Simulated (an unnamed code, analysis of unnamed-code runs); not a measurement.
**V_O (F centre) in MgO (Fm-3m), charge +1**

How does the lattice of MgO (Fm-3m) respond to V_O (F centre) at charge +1, and which states lie at the filling edge? The model is a cell of 54 host atoms with 1 O taken out.

Program: the unnamed code. Level of theory: plane-wave PAW DFT, PBEsol; relaxation and single points of a defect supercell at fixed charge in a uniform background. Results are calculated unless marked as measured.

### Step 1. The structure

The cell holds 53 atoms: 27 Mg and 26 O. Its edges and angles: a = 8.940 Å, b = 8.940 Å, c = 8.940 Å, α = 60.0°, β = 60.0°, γ = 60.0°. It derives from MgO (space group Fm-3m). Nearest the centre at fractional (0.500, 0.500, 0.500): Mg46 at 2.11 Å, Mg50 at 2.11 Å, Mg34 at 2.11 Å, Mg28 at 2.11 Å, Mg44 at 2.11 Å, Mg32 at 2.11 Å, O29 at 2.98 Å, O12 at 2.98 Å. The cell carries charge +1.

As a file:

```xyz
53
Lattice="0.0000 6.3216 6.3216 6.3216 0.0000 6.3216 6.3216 6.3216 0.0000" Properties=species:S:1:pos:R:3 pbc="T T T"
Mg    0.0000    0.0000    0.0000
O     2.1072    2.1072    2.1072
Mg    2.1072    2.1072    0.0000
O     4.2144    4.2144    2.1072
Mg    4.2144    4.2144    0.0000
O     6.3216    6.3216    2.1072
Mg    2.1072    0.0000    2.1072
O     4.2144    2.1072    4.2144
Mg    4.2144    2.1072    2.1072
O     6.3216    4.2144    4.2144
Mg    6.3216    4.2144    2.1072
O     8.4288    6.3216    4.2144
Mg    4.2144    0.0000    4.2144
O     6.3216    2.1072    6.3216
Mg    6.3216    2.1072    4.2144
O     8.4288    4.2144    6.3216
Mg    8.4288    4.2144    4.2144
O    10.5360    6.3216    6.3216
Mg    0.0000    2.1072    2.1072
O     2.1072    4.2144    4.2144
Mg    2.1072    4.2144    2.1072
O     4.2144    6.3216    4.2144
Mg    4.2144    6.3216    2.1072
O     6.3216    8.4288    4.2144
Mg    2.1072    2.1072    4.2144
O     4.2144    4.2144    6.3216
Mg    4.2144    4.2144    4.2144
Mg    6.3216    6.3216    4.2144
O     8.4288    8.4288    6.3216
Mg    4.2144    2.1072    6.3216
O     6.3216    4.2144    8.4288
Mg    6.3216    4.2144    6.3216
O     8.4288    6.3216    8.4288
Mg    8.4288    6.3216    6.3216
O    10.5360    8.4288    8.4288
Mg    0.0000    4.2144    4.2144
O     2.1072    6.3216    6.3216
Mg    2.1072    6.3216    4.2144
O     4.2144    8.4288    6.3216
Mg    4.2144    8.4288    4.2144
O     6.3216   10.5360    6.3216
Mg    2.1072    4.2144    6.3216
O     4.2144    6.3216    8.4288
Mg    4.2144    6.3216    6.3216
O     6.3216    8.4288    8.4288
Mg    6.3216    8.4288    6.3216
O     8.4288   10.5360    8.4288
Mg    4.2144    4.2144    8.4288
O     6.3216    6.3216   10.5360
Mg    6.3216    6.3216    8.4288
O     8.4288    8.4288   10.5360
Mg    8.4288    8.4288    8.4288
O    10.5360   10.5360   10.5360
```

The host's dielectric constants go in as inputs: 3.25 for the electrons alone, 10.37 with the ions, from a response run on this crystal (DFPT, PBEsol) at that run's own cell.

The cell's shortest repeat is 8.9 Å.

Spin is on, and the cell's moment is fixed at 1 μB.

### Step 2. Relaxing the atoms, PBEsol

Random displacements of about 0.05 Å break the site symmetry at the start, so that the relaxation can reach a distorted minimum if there is one. Forces are taken at the zone centre alone. The cell holds 1 electron fewer than the neutral one, with a uniform background that keeps it neutral on the whole. The electron count is odd, so at least one spin is unpaired; this run locks the moment at 1 μB.

qp1_M1.relax_smeared/input.yaml

```yaml
crystal:
  lattice:
    - [0.0, 2.1072019, 2.1072019]
    - [2.1072019, 0.0, 2.1072019]
    - [2.1072019, 2.1072019, 0.0]
  atoms:
    - { symbol: Mg, position: [0.0, 0.0, 0.0] }
    - { symbol: O, position: [0.5, 0.5, 0.5] }
  supercell: [3, 3, 3]
  defects: [{ vacancy: 27 }]
total_charge: 1
basis:
  ecutwfc: 420
  xc_grid: 2
hamiltonian:
  xc: pbesol
kpoints:
  mp_grid: { grid: [1, 1, 1] }
magnetization:
  spin_polarized: true
  initial_magnetization: 1
  spin_locking: { lock_magnetization: hard }
scf:
  occupations: { method: fermi_dirac, width: 0.01 }
  max_iter: 80
output:
  forces: true
  charged_corrections: { epsilon: 3.25, static_epsilon: 10.37 }
relax:
  f_tol: 0.01
  max_steps: 80
  random_displacement: { amplitude: 0.05, seed: 7 }
checkpoint:
  write: "../qp1_M1.relax_smeared.run"
  compress: false
  write_wavefunctions: true
  write_every: 100000
```

Launch:

```sh
dft run input.yaml --threads 4 --pin off --max-ram 7536MiB --backend cpu --events-out ev --progress --plain --runs-dir out
```

Numbers of over 12 decimals in the logs are rounded to 6 here.

Log:

```text
[... repeated set-up lines and file paths are left out, and long positions are rounded to six places ...]
Engine: dft, x86_64-unknown-linux-gnu
Pseudopotentials: kind: paw
Pseudopotential: Mg, paw, valence charge 10, recommended cutoff 420 eV (normal), Mg.paw
Pseudopotential: O, paw, valence charge 6, recommended cutoff 420 eV (normal), O.paw
Functional definition: PBEsol
  exchange = pbesol_x
  correlation = pbesol_c
Crystal: 53 atoms, lattice volume = 505.257 Å³
Basis set: ecut = 420 eV, 9841 PW (Γ), exchange–correlation on 120×120×120 points (8 copies of the dense FFT grid, shifted against one another)
Bands: 266, of which v1, the nominal top of the filled ones, is band 213 counted from 1 (212 counted from 0)
Symmetry: 1 space group operations
k-points: 1
Non-local potential: Mg, projectors of the file, l = 0: 3, l = 1: 2, l = 2: 1
Non-local potential: O, projectors of the file, l = 0: 2, l = 1: 2, l = 2: 1
PAW form: soft (Blöchl's): semilocal exchange-correlation on the pseudo side does not see the compensation charge
PAW frozen core: Mg, regenerated for the run's functional, and the local potential with it (the file was generated under x = pbe(κ = 0.804, μ = 0.219515), c = pbe(β = 0.066725))
PAW frozen core: O, regenerated for the run's functional, and the local potential with it (the file was generated under x = pbe(κ = 0.804, μ = 0.219515), c = pbe(β = 0.066725))
PAW one-centre angular grid: Mg, 110 points (default); XC on 64 Gauss nodes
PAW one-centre angular grid: O, 110 points (default); XC on 64 Gauss nodes
Initial density: superposition of atomic densities (chi_scale 0.1, normalization cell, long waves kept (reshape's long-wave potential 0.32 eV rms))
Starting moments: Σ|m| = 1 μB on 53 of 53 sites
Initial wavefunctions: pseudopotential atomic-orbital guess
Functional: x = pbesol(κ = 0.804, μ = 0.123457), c = pbesol(β = 0.046)
SCF iter   1: F=—  HF=-66292.912697 eV  |F-HF|=—  |Δ(HF+E_count)|=         —  Δρ=4.01e-2 (↑3.63e-2 ↓4.01e-2)  dr2=1.54e1  dr2_m=7.95e-2  M=1.000 μB ∫|m|=1.035 μB  β_m=0.30  ethr=3.10e-3  ⟨swp⟩=5.0  Hψ=1813  notcnv=0  defer=35
preconditioner: auto → Resta (q_TF=auto, 2.651 Å⁻¹)  ε∞=3.5  [insulator: Δε(μ)=0.686 eV  Ē_g=15.138 eV  σ=0.010 eV  W_gap=1.00  n_scr=168 (ndim 8)  ℏωp=23.9 eV  f_vac=0.000  D(μ)=0.00/eV (n_scr^D=0)  ε∞_Penn≈3.5]
spin=Collinear: Resta preconditioning applied to the charge; magnetization (m = ρ↑ − ρ↓) channel mixes plain (no charge-response kernel on spin).
SCF iter   2: F=—  HF=-66291.046992 eV  |F-HF|=—  |Δ(HF+E_count)|=    1.87e0  Δρ=2.79e-2 (↑2.53e-2 ↓2.79e-2)  dr2=7.96e0  dr2_m=4.39e-2  M=1.000 μB ∫|m|=1.037 μB  β_m=0.63  ethr=3.10e-3  ⟨swp⟩=2.0  Hψ=621  notcnv=0  defer=98
SCF iter   3: F=—  HF=-66290.541417 eV  |F-HF|=—  |Δ(HF+E_count)|=   5.06e-1  Δρ=4.40e-3 (↑4.40e-3 ↓4.37e-3)  dr2=2.46e-1  dr2_m=8.53e-4  M=1.000 μB ∫|m|=1.046 μB  β_m=0.70  ethr=1.87e-3  ⟨swp⟩=2.5  Hψ=817  notcnv=0  defer=98
SCF iter   4: F=—  HF=-66290.594661 eV  |F-HF|=—  |Δ(HF+E_count)|=   5.32e-2  Δρ=1.79e-3 (↑1.66e-3 ↓1.79e-3)  dr2=5.04e-2  dr2_m=7.96e-5  M=1.000 μB ∫|m|=1.046 μB  β_m=0.66  ethr=5.78e-5  ⟨swp⟩=2.5  Hψ=736  notcnv=0  defer=98
SCF iter   5: F=—  HF=-66290.590719 eV  |F-HF|=—  |Δ(HF+E_count)|=   3.94e-3  Δρ=4.54e-4 (↑4.46e-4 ↓4.54e-4)  dr2=2.38e-3  dr2_m=2.12e-5  M=1.000 μB ∫|m|=1.046 μB  β_m=0.79  ethr=1.19e-5  ⟨swp⟩=2.5  Hψ=734  notcnv=0  defer=98
SCF iter   6: F=—  HF=-66290.591737 eV  |F-HF|=—  |Δ(HF+E_count)|=   1.02e-3  Δρ=2.29e-4 (↑2.24e-4 ↓2.29e-4)  dr2=6.88e-4  dr2_m=9.25e-7  M=1.000 μB ∫|m|=1.044 μB  β_m=0.70  ethr=5.60e-7  ⟨swp⟩=2.0  Hψ=652  notcnv=0  defer=98
SCF iter   7: F=—  HF=-66290.591672 eV  |F-HF|=—  |Δ(HF+E_count)|=   6.48e-5  Δρ=3.31e-5 (↑3.29e-5 ↓3.31e-5)  dr2=1.26e-5  dr2_m=6.54e-8  M=1.000 μB ∫|m|=1.044 μB  β_m=0.80  ethr=1.62e-7  ⟨swp⟩=2.0  Hψ=644  notcnv=0  defer=98
SCF iter   8: F=—  HF=-66290.591683 eV  |F-HF|=—  |Δ(HF+E_count)|=   1.08e-5  Δρ=1.33e-5 (↑1.33e-5 ↓1.32e-5)  dr2=2.38e-6  dr2_m=1.11e-8  M=1.000 μB ∫|m|=1.044 μB  β_m=0.81  ethr=5.88e-10  ⟨swp⟩=4.0  Hψ=1520  notcnv=0
SCF iter   9: F=-66290.591683 eV  HF=-66290.591684 eV  |F-HF|=5.75e-7  |Δ(HF+E_count)|=   7.30e-7  Δρ=7.91e-6 (↑7.46e-6 ↓7.91e-6)  dr2=9.02e-7  dr2_m=2.25e-9  M=1.000 μB ∫|m|=1.044 μB  ethr=5.59e-10  ⟨swp⟩=3.0  Hψ=1174  notcnv=0
SCF 1 converged in 9 iterations: F = -66290.591683 eV  dr2 = 9.02e-7
  greatest PAW one-centre occupation: 1.000 electrons in one spin orbital (limit 2), on the Mg atom at site 16 (counted from 0), in its partial waves of l = 0
relax step   1: F+E_penalty+E_count = -66290.59168314 eV  Δ(F+E_penalty+E_count) = +0.000e0 eV  max|allowed force component| = 2.099e0 eV/Å  Δτ_max = 0.0000 Å  (9 SCF iters, dr2 threshold 2.50e-6 eV, accepted)
[... the SCF cycles and remarks between the steps are left out from here to the last step ...]
relax step   2: F+E_penalty+E_count = -66291.78989785 eV  Δ(F+E_penalty+E_count) = -1.198e0 eV  max|allowed force component| = 7.581e-1 eV/Å  Δτ_max = 0.1321 Å  (6 SCF iters, dr2 threshold 1.00e-4 eV, accepted)
relax step   3: F+E_penalty+E_count = -66292.06875593 eV  Δ(F+E_penalty+E_count) = -2.789e-1 eV  max|allowed force component| = 1.660e-2 eV/Å  Δτ_max = 0.0569 Å  (5 SCF iters, dr2 threshold 3.59e-5 eV, accepted)
relax step   4: F+E_penalty+E_count = -66292.06876156 eV  Δ(F+E_penalty+E_count) = -5.628e-6 eV  max|allowed force component| = 1.652e-2 eV/Å  Δτ_max = 0.0000 Å  (4 SCF iters, accepted)
SCF iter   1: F=—  HF=-66292.069624 eV  |F-HF|=—  |Δ(HF+E_count)|=         —  Δρ=8.21e-5 (↑7.44e-5 ↓8.21e-5)  dr2=1.18e-4  dr2_m=2.26e-7  M=1.000 μB ∫|m|=1.050 μB  β_m=0.30  ethr=1.79e-7  ⟨swp⟩=4.5  Hψ=1085  notcnv=0  defer=94
SCF iter   2: F=—  HF=-66292.069603 eV  |F-HF|=—  |Δ(HF+E_count)|=   2.08e-5  Δρ=5.88e-5 (↑5.34e-5 ↓5.88e-5)  dr2=5.98e-5  dr2_m=1.11e-7  M=1.000 μB ∫|m|=1.050 μB  β_m=0.65  ethr=2.77e-8  ⟨swp⟩=1.0  Hψ=612  notcnv=0  defer=94
SCF iter   3: F=—  HF=-66292.068909 eV  |F-HF|=—  |Δ(HF+E_count)|=   6.95e-4  Δρ=8.19e-6 (↑8.05e-6 ↓8.19e-6)  dr2=9.35e-7  dr2_m=4.01e-10  M=1.000 μB ∫|m|=1.050 μB  β_m=0.62  ethr=1.41e-8  ⟨swp⟩=2.0  Hψ=809  notcnv=0  defer=94
SCF iter   4: F=—  HF=-66292.068909 eV  |F-HF|=—  |Δ(HF+E_count)|=   9.14e-8  Δρ=3.14e-6 (↑3.10e-6 ↓3.14e-6)  dr2=1.31e-7  dr2_m=1.43e-10  M=1.000 μB ∫|m|=1.050 μB  β_m=0.74  ethr=2.35e-11  ⟨swp⟩=4.0  Hψ=1737  notcnv=0
SCF iter   5: F=-66292.068909 eV  HF=-66292.068909 eV  |F-HF|=7.03e-9  |Δ(HF+E_count)|=   1.87e-8  Δρ=9.95e-7 (↑9.57e-7 ↓9.95e-7)  dr2=1.55e-8  dr2_m=1.49e-11  M=1.000 μB ∫|m|=1.050 μB  ethr=2.35e-11  ⟨swp⟩=3.0  Hψ=1386  notcnv=0
SCF 5 converged in 5 iterations: F = -66292.068909 eV  dr2 = 1.55e-8
relax step   5: F+E_penalty+E_count = -66292.06890878 eV  Δ(F+E_penalty+E_count) = -1.472e-4 eV  max|allowed force component| = 3.557e-4 eV/Å  Δτ_max = 0.0016 Å  (5 SCF iters, accepted)
NSCF: frozen V_eff on 1 k-points
the band table was solved once a step of the walk had ended and its energy, with any forces and stress, was formed, with the checks that follow a solve (2093 applications of the Hamiltonian). They found nothing against the state; [...]
SCF converged after 5 iterations
Magnetization: 1.0000 μB (213.0000 up, 212.0000 down)
Absolute magnetization: 1.0487 μB (∫|ρ↑−ρ↓|, with the PAW one-centre terms)
Spin contamination: 0.0026 ħ² per cell (⟨S²⟩ above its minimum at these occupations)
Per-site moments (μB) at R_I (Å): [(0.000147447, 0.863249), (0.000517963, 0.868125), (0.0014355, 0.868129), [... 50 left out ...]
Free energy (F): -66292.068909 eV
Harris-Foulkes:  -66292.068909 eV  (|F-HF|=7.03e-9)
Internal energy: -66292.068909 eV  (E = F + TS)
E sigma→0 (E₀):  -66292.068909 eV
Fermi energy:    10.067233 (↑ 11.208990, ↓ 9.308450) eV
--- Per-component energies (eV) ---
  E_band       = -7951.424840
  E_kinetic    = 6701.759847
  E_local      = -43812.460687  (includes V_loc(G=0)·N_el)
  E_nonlocal   = 3832.245485
  E_hartree    = 15228.644751
  E_xc         = -2722.000623
  E_vxc        = -3507.378115  (∫ρ·V_xc dr)
  E_paw        = -11543.328096  (= ΣΔE_a)
  E_vpaw       = -1622.953166  (= ΣTr[D̂ρ^β])
  E_aug_tail   = 0.065481  (compensation charges beyond the density's cutoff)
  E_ewald      = -33979.501834
  E_core_change = 2.506767  (= ΣΔE_core)
  E_smearing   = -0.000000  (= −TS)
  E_closure    = -0.000000  (closes the sum)
  E_deformation_potential = 18.125586  (in the stress; not in F)
  Σ components = -66292.068909   (vs F -66292.068909, Δ=0.00e0)
--- Forces (eV/Å), atoms counted from 1 ---
  atom   1  Mg    -0.00016950     0.00010575     0.00005577
  atom   2  O      0.00016303     0.00004249     0.00011551
  [... 9 atoms left out ...]
  atom  12  O     -0.00006556     0.00003613     0.00023076
  [... 3 atoms left out ...]
  atom  16  O     -0.00009225     0.00018543    -0.00001955
  [... 11 atoms left out ...]
  atom  28  Mg    -0.00011418     0.00004719     0.00031738
  atom  29  O     -0.00001714    -0.00011499    -0.00006355
  [... 1 atom left out ...]
  atom  31  O      0.00004283     0.00013876    -0.00015530
  atom  32  Mg    -0.00000927     0.00021946     0.00003935
  [... 1 atom left out ...]
  atom  34  Mg    -0.00025718    -0.00001763     0.00001516
  [... 9 atoms left out ...]
  atom  44  Mg     0.00023794     0.00010674     0.00004288
  [... 1 atom left out ...]
  atom  46  Mg    -0.00020955    -0.00035506    -0.00000070
  [... 3 atoms left out ...]
  atom  50  Mg    -0.00006364     0.00003720    -0.00021401
  [... 3 atoms left out ...]
  max |Σ_I F_I| component: 1.80e-4 eV/Å
--- Charged-cell corrections in eV (Makov–Payne, q = +1.000 e, ε = 10.370) ---
  F (periodic)     = -66292.068909  (uncorrected; the corrections below are reported, never added to it)
  E_corr1          = +0.251775  (monopole, q²α_M/2εL)
  F Makov-Payne    = -66291.817134  (F + E_corr1; no measured alignment; for a localised charge, not one spread in a band: unchecked)
  no potential alignment in this run, which stands beside a crystal: run the host's input off dft write-host-input, and read the two finished runs by dft place-levels (neither reads a slab, a wire or a sheet, whose cell leaves a vacuum)
--- Band table (eV) ---
  k-point 0 ↑: bands = ["-64.1760", "-64.1744", "-64.1744", "-64.1744", [... 258 left out ...] "20.1154", "20.1154", "20.2069", "20.2070"]
  k-point 0 ↓: bands = ["-64.1663", "-64.1648", "-64.1648", "-64.1648", [... 258 left out ...] "20.2162", "20.2162", "20.2191", "20.2191"]
--- Relaxed structure (5 steps of the walk, 5 accepted, 0 SCFs on fresh bases) ---
  F+E_penalty+E_count = -66292.06890878 eV   max|allowed force component| = 3.557e-4 eV/Å
  atoms:
    - { symbol: Mg, position: [-0.000980, 0.000617, 9.809258363255345e-5] }
    - { symbol: O, position: [0.165481, 0.167072, 0.166554] }
    [... 9 atoms left out ...]
    - { symbol: O, position: [0.168566, 0.500614, 0.830553] }
    [... 3 atoms left out ...]
    - { symbol: O, position: [0.168567, 0.831070, 0.500096] }
    [... 11 atoms left out ...]
    - { symbol: Mg, position: [0.324032, 0.325627, 0.675086] }
    - { symbol: O, position: [0.499023, 0.500615, 0.830551] }
    [... 1 atom left out ...]
    - { symbol: O, position: [0.499023, 0.831070, 0.169641] }
    - { symbol: Mg, position: [0.324033, 0.675603, 0.325109] }
    [... 1 atom left out ...]
    - { symbol: Mg, position: [0.324034, 0.675603, 0.675085] }
    [... 9 atoms left out ...]
    - { symbol: Mg, position: [0.674010, 0.325627, 0.325109] }
    [... 1 atom left out ...]
    - { symbol: Mg, position: [0.674011, 0.325627, 0.675088] }
    [... 3 atoms left out ...]
    - { symbol: Mg, position: [0.674010, 0.675604, 0.325109] }
    [... 3 atoms left out ...]
```

Run time: 22 s. Hardware: 4 threads of Intel Xeon Platinum 8488C (Sapphire Rapids), shared host; peak memory 1.1 GiB; 65 s of CPU time.

Relaxation path:

```
step  energy less that of the first step (eV)  largest force component (eV/Å)
   1                                   0.0000                          2.0991
   2                                  -1.1982                          0.7581
   3                                  -1.4771                          0.0166
   4                                  -1.4771                          0.0165
   5                                  -1.4772                          0.0004
```

The atoms that moved most (Å, from the sites as typed, ahead of the random displacement, the mean shift of all atoms taken out):

```
atom      dx      dy      dz  length
Mg46   0.000   0.105   0.000   0.105
Mg28   0.000   0.000  -0.105   0.105
Mg32   0.000  -0.105   0.000   0.105
Mg50   0.000   0.000   0.105   0.105
Mg44  -0.105   0.000   0.000   0.105
Mg34   0.105   0.000   0.000   0.105
 O26   0.018   0.018   0.000   0.026
 O33  -0.018   0.000  -0.018   0.026
```

The largest force component ends at 0.0004 eV/Å, within the tolerance of 0.01 eV/Å. The energy fell by 1.48 eV, counted from the randomly displaced start.

The atoms nearest to the centre after the run:

```
atom  distance (Å)
Mg46         2.207
Mg44         2.208
Mg50         2.210
Mg28         2.215
Mg34         2.217
Mg32         2.218
 O39         2.947
 O45         2.949
 O43         2.950
 O24         2.952
 O22         2.953
 O29         2.954
 O26         2.955
 O33         2.956
 O31         2.957
 O12         2.959
```

(Continued in part 2 of 2.)

[Logs are printed without paths, hosts, clocks, repeated set-up lines and the standing remarks that a program may print on its own settings, such as how far it seeks lower states.]

[Hosts, paths, dates, database ids (printed as entryN), source tags and the programs' standing remarks are cut or masked in the printed files.]

[A defect's name tells the site on which it was built; relaxed atoms can leave that site.]

[For some hosts the program warned that the k-mesh of the response run may be too coarse for force constants and the static dielectric constant; such warnings are not shown here.]
